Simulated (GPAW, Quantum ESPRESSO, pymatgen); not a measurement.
**Germanium: is the PBE cell converged?**

A determination of Germanium (doi:10.1107/S0021889875010965, 1975; from the Crystallography Open Database) has the symmetry Fd-3m by its coordinates and, in the standard setting, a = 5.6578 Å, at 298.15 K. Of 2 other database entries left by a screen for date, conditions and known doubts (one for each paper, copies merged, outliers from papers on other subjects dropped), 2 agree within 0.3 % on the edges; their volumes differ by less than 0.1 %. The database also has entries of this formula in P4_32_12 and Cmce, which weren't examined. The calculations give a static lattice, without the thermal and zero-point expansion that the measured cell holds, so a cell somewhat smaller than measured can be the better one. Before PBE is judged against this, how far do numerical settings and the program move its result?

Program: Quantum ESPRESSO 7.5. Level of theory: plane-wave DFT, scalar-relativistic, without spin-orbit coupling; levels PBE, program as each step says. Results are calculated unless marked as measured.

This is a report of a sequence of runs, with most program output left out.

## (1) Set-up

Symmetry: Fd-3m, No. 227, cubic system. The conventional cell has a = 5.658 Å, b = 5.658 Å, c = 5.658 Å, α = 90.00°, β = 90.00°, γ = 90.00°. Nearest to Ge lie 4 Ge at 2.45 Å.

## (2) PBE, the base run (Quantum ESPRESSO, GBRV 1.5 ultrasoft)

PBE is the base level; it sets the cell against which the other runs are read. The cutoff is 544 eV.

pw.in

```
&control
  calculation = 'vc-relax'
  pseudo_dir = './'
  outdir = './tmp'
  disk_io = 'none'
  tstress = .true.
  tprnfor = .true.
  forc_conv_thr = 3.89e-04
  etot_conv_thr = 1.0e-4
  nstep = 60
/
&system
  ibrav = 0
  nat = 2
  ntyp = 1
  ecutwfc = 40
  ecutrho = 240
  occupations = 'smearing'
  smearing = 'fd'
  degauss = 0.00367
/
&electrons
  conv_thr = 1.0e-08
  mixing_beta = 0.4
  electron_maxstep = 120
/
&ions
/
&cell
  press_conv_thr = 0.15
/
ATOMIC_SPECIES
  Ge 72.630 ge_pbe_v1.4.uspp.F.UPF
CELL_PARAMETERS angstrom
  0.00000000 2.82891000 2.82891000
  2.82891000 0.00000000 2.82891000
  2.82891000 2.82891000 0.00000000
ATOMIC_POSITIONS crystal
  Ge 0.00000000 0.00000000 0.00000000
  Ge 0.25000000 0.25000000 0.25000000
K_POINTS automatic
  10 10 10 0 0 0
```

Started as:

```sh
OMP_NUM_THREADS=1 mpirun -n 4 pw.x -nk 4 -in pw.in > pw.x.log
```

Elapsed: 18 s, on 4 MPI ranks of Arm Neoverse V1, shared host; peak memory 0.29 GiB.

The steps of the relaxation:

```
step  energy less that of the first step (eV)  largest force (eV/Å)  volume (Å³)
   1                                   0.0000                0.0000        45.28
   2                                  -0.0152                0.0000        46.11
   3                                  -0.0243                0.0000        47.04
   4                                  -0.0262                0.0000        47.69
   5                                  -0.0262                0.0000        47.73
   6                                  -0.0264                0.0000        47.73
```

```
conventional cell, symmetrised  before  after  change
                         a (Å)   5.658  5.758  +1.8 %
                         b (Å)   5.658  5.758  +1.8 %
                         c (Å)   5.658  5.758  +1.8 %
              volume (Å³/atom)   22.64  23.87  +5.4 %
```

Final coordinates:

```xyz
2
Lattice="0.0000 2.8791 2.8791 2.8791 0.0000 2.8791 2.8791 2.8791 0.0000" Properties=species:S:1:pos:R:3 pbc="T T T"
Ge    0.0000    0.0000    0.0000
Ge    1.4396    1.4396    1.4396
```

Quantum ESPRESSO ends a cell relaxation with one calculation on a basis chosen anew, whose energy isn't comparable with those of the walk. The program keeps the symmetry of the start, so no distortion to lower symmetry was tested.

Conventional cell: a = 5.7583 Å (+1.78 %); volume 23.866 Å³ an atom.

PBE: volume error +5.4 %.

## (3) PBE, cutoff 735 eV

This run takes the base input with another plane-wave cutoff, for wavefunctions and density alike. Stress converges more slowly with the basis than energy does, so cells feel a low cutoff first.

Changes to pw.in since step 2:

```diff
@@ -15,4 +15,4 @@
   ntyp = 1
-  ecutwfc = 40
-  ecutrho = 240
+  ecutwfc = 54
+  ecutrho = 324
   occupations = 'smearing'
```

It took 35 s on 4 MPI ranks; peak memory 0.36 GiB; 2.4 min of CPU time.

Conventional cell: a = 5.7578 Å (+1.77 %); volume 23.861 Å³ an atom.

PBE, cutoff 735 eV: volume error +5.4 %, against +5.4 % for PBE; the edges move by 0.01 % at most.

## (4) PBE, k-mesh 8×8×8

This run takes the base input with another k-mesh, to see whether the cell has converged in Brillouin-zone sampling.

Changes to pw.in since step 3:

```diff
@@ -15,4 +15,4 @@
   ntyp = 1
-  ecutwfc = 54
-  ecutrho = 324
+  ecutwfc = 40
+  ecutrho = 240
   occupations = 'smearing'
@@ -41,2 +41,2 @@
 K_POINTS automatic
-  10 10 10 0 0 0
+  8 8 8 0 0 0
```

Elapsed: 13 s, on 4 MPI ranks; peak memory 0.28 GiB; 52 s of CPU time.

Conventional cell: a = 5.7586 Å (+1.78 %); volume 23.871 Å³ an atom.

PBE, k-mesh 8×8×8: volume error +5.4 %, against +5.4 % for PBE; the edges move by 0.01 % at most.

## (5) PBE, cutoff 408 eV

Changes to pw.in since step 4:

```diff
@@ -15,4 +15,4 @@
   ntyp = 1
-  ecutwfc = 40
-  ecutrho = 240
+  ecutwfc = 30
+  ecutrho = 180
   occupations = 'smearing'
@@ -41,2 +41,2 @@
 K_POINTS automatic
-  8 8 8 0 0 0
+  10 10 10 0 0 0
```

It took 12 s on 4 MPI ranks; peak memory 0.24 GiB.

Conventional cell: a = 5.5366 Å (-2.14 %); volume 21.215 Å³ an atom.

The last calculation, on a fresh basis, leaves -6.24 GPa. So large a residue means that the walk and the final basis disagree, and the cell can't be trusted at this setting.

PBE, cutoff 408 eV: volume error -6.3 %, against +5.4 % for PBE; the edges move by 3.85 % at most.

It is left out of the comparison.

## (6) PBE, k-mesh 13×13×13

Changes to pw.in since step 5:

```diff
@@ -15,4 +15,4 @@
   ntyp = 1
-  ecutwfc = 30
-  ecutrho = 180
+  ecutwfc = 40
+  ecutrho = 240
   occupations = 'smearing'
@@ -41,2 +41,2 @@
 K_POINTS automatic
-  10 10 10 0 0 0
+  13 13 13 0 0 0
```

The job ended after 28 s (4 MPI ranks; peak memory 0.3 GiB; 1.9 min of CPU time).

Conventional cell: a = 5.7584 Å (+1.78 %); volume 23.867 Å³ an atom.

PBE, k-mesh 13×13×13: volume error +5.4 %, against +5.4 % for PBE; the edges move by 0.00 % at most.

## (7) PBE (GPAW)

PBE is run once more in GPAW, as an independent check.

An ASE script drives it: GPAW 26.7.0, plane waves to 700 eV, k-mesh 10×10×10, Fermi–Dirac 0.05 eV, symmetry fixed, BFGS on atoms and cell to 0.01 eV/Å.

Started as:

```sh
OMP_NUM_THREADS=1 mpirun -n 4 gpaw python run.py > run.log
```

Conventional cell: a = 5.7664 Å (+1.92 %); volume 23.968 Å³ an atom.

PBE (GPAW): volume error +5.9 %, against +5.4 % for PBE; the edges move by 0.14 % at most.

## (8) PBE (QE, PseudoDojo)

Quantum ESPRESSO runs PBE again with another set of potentials, PseudoDojo 0.4.1 norm-conserving, and a cutoff of 1143 eV that wasn't tested.

Changes to pw.in since step 6:

```diff
@@ -15,4 +15,4 @@
   ntyp = 1
-  ecutwfc = 40
-  ecutrho = 240
+  ecutwfc = 84
+  ecutrho = 336
   occupations = 'smearing'
@@ -32,3 +32,3 @@
 ATOMIC_SPECIES
-  Ge 72.630 ge_pbe_v1.4.uspp.F.UPF
+  Ge 72.630 Ge.upf
 CELL_PARAMETERS angstrom
@@ -41,2 +41,2 @@
 K_POINTS automatic
-  13 13 13 0 0 0
+  10 10 10 0 0 0
```

Started as:

```sh
OMP_NUM_THREADS=1 mpirun -n 4 pw.x -nk 4 -in pw.in > pw.x.log
```

Run time: 78 s. Hardware: 4 MPI ranks; peak memory 0.33 GiB.

Conventional cell: a = 5.7643 Å (+1.88 %); volume 23.941 Å³ an atom.

PBE (QE, PseudoDojo): volume error +5.8 %, against +5.4 % for PBE; the edges move by 0.10 % at most.

## (9) PBE, one more line

The next run changes the settings shown in the input.

Changes to pw.in since step 8:

```diff
@@ -9,3 +9,3 @@
   etot_conv_thr = 1.0e-4
-  nstep = 60
+  nstep = 30
 /
@@ -15,4 +15,4 @@
   ntyp = 1
-  ecutwfc = 84
-  ecutrho = 336
+  ecutwfc = 40
+  ecutrho = 240
   occupations = 'smearing'
@@ -20,2 +20,3 @@
   degauss = 0.00367
+  encut = 520
 /
@@ -32,3 +33,3 @@
 ATOMIC_SPECIES
-  Ge 72.630 Ge.upf
+  Ge 72.630 ge_pbe_v1.4.uspp.F.UPF
 CELL_PARAMETERS angstrom
```

Wall time 0.49 s (4 MPI ranks); peak memory 0.08 GiB.

The run ended with an error.

The program's message: “Error in routine  read_namelists (1): bad line in namelist &system: "  encut = 520" (error could be in the previous line)”

The fault put into the input: keyword of another program.

The parser knows no such key and stops before any work. The cure is to delete the line or use this program's own name for the setting.

## (10) Side by side

```
                 run  Δa (%)  ΔV (%)  wall time
                 PBE   +1.78    +5.4       18 s
  PBE, cutoff 735 eV   +1.77    +5.4       35 s
   PBE, k-mesh 8×8×8   +1.78    +5.4       13 s
PBE, k-mesh 13×13×13   +1.78    +5.4       28 s
          PBE (GPAW)   +1.92    +5.9          –
PBE (QE, PseudoDojo)   +1.88    +5.8       78 s
```

Quantum ESPRESSO times are on 4 MPI ranks of Arm Neoverse V1, shared host.

## (11) What came out

```yaml
measured_volume: 22.639 Å³ an atom
pbe_base_settings: 23.866 Å³ an atom (+5.4 %)
range_over_the_runs_of_the_table: +5.4 to +5.9 %
```

Among the runs of the table, settings and programs move the PBE volume by 0.4 points at most (PBE (GPAW)) and single edges by 0.14 %, against a volume error of +5.4 % in the base run. A denser mesh and a higher cutoff move no edge by more than 0.01 %. Across programs and their potentials the volume differs by +0.4 points (PBE (GPAW)) and +0.3 points (PBE (QE, PseudoDojo)); their own cutoffs and meshes weren't tested, so this compares set-ups and not programs. Thermal and zero-point motion add to the measured volume, from a few tenths of a percent in stiff or open networks to a few percent in soft salts, soft metals and crystals of the lightest elements. A static lattice lacks it, so the fair target lies below the measured volume, by an amount that wasn't calculated. The series held 11 more runs that this account leaves out, of which 1 used unsound settings on purpose. Their results may lie outside the ranges given here.

[Logs are printed without paths, hosts, clocks, repeated set-up lines and the standing remarks that a program may print on its own settings, such as how far it seeks lower states.]

[Hosts, paths, dates, database ids (printed as entryN), source tags and the programs' standing remarks are cut or masked in the printed files.]

[Quantum ESPRESSO's closing line is left out.]
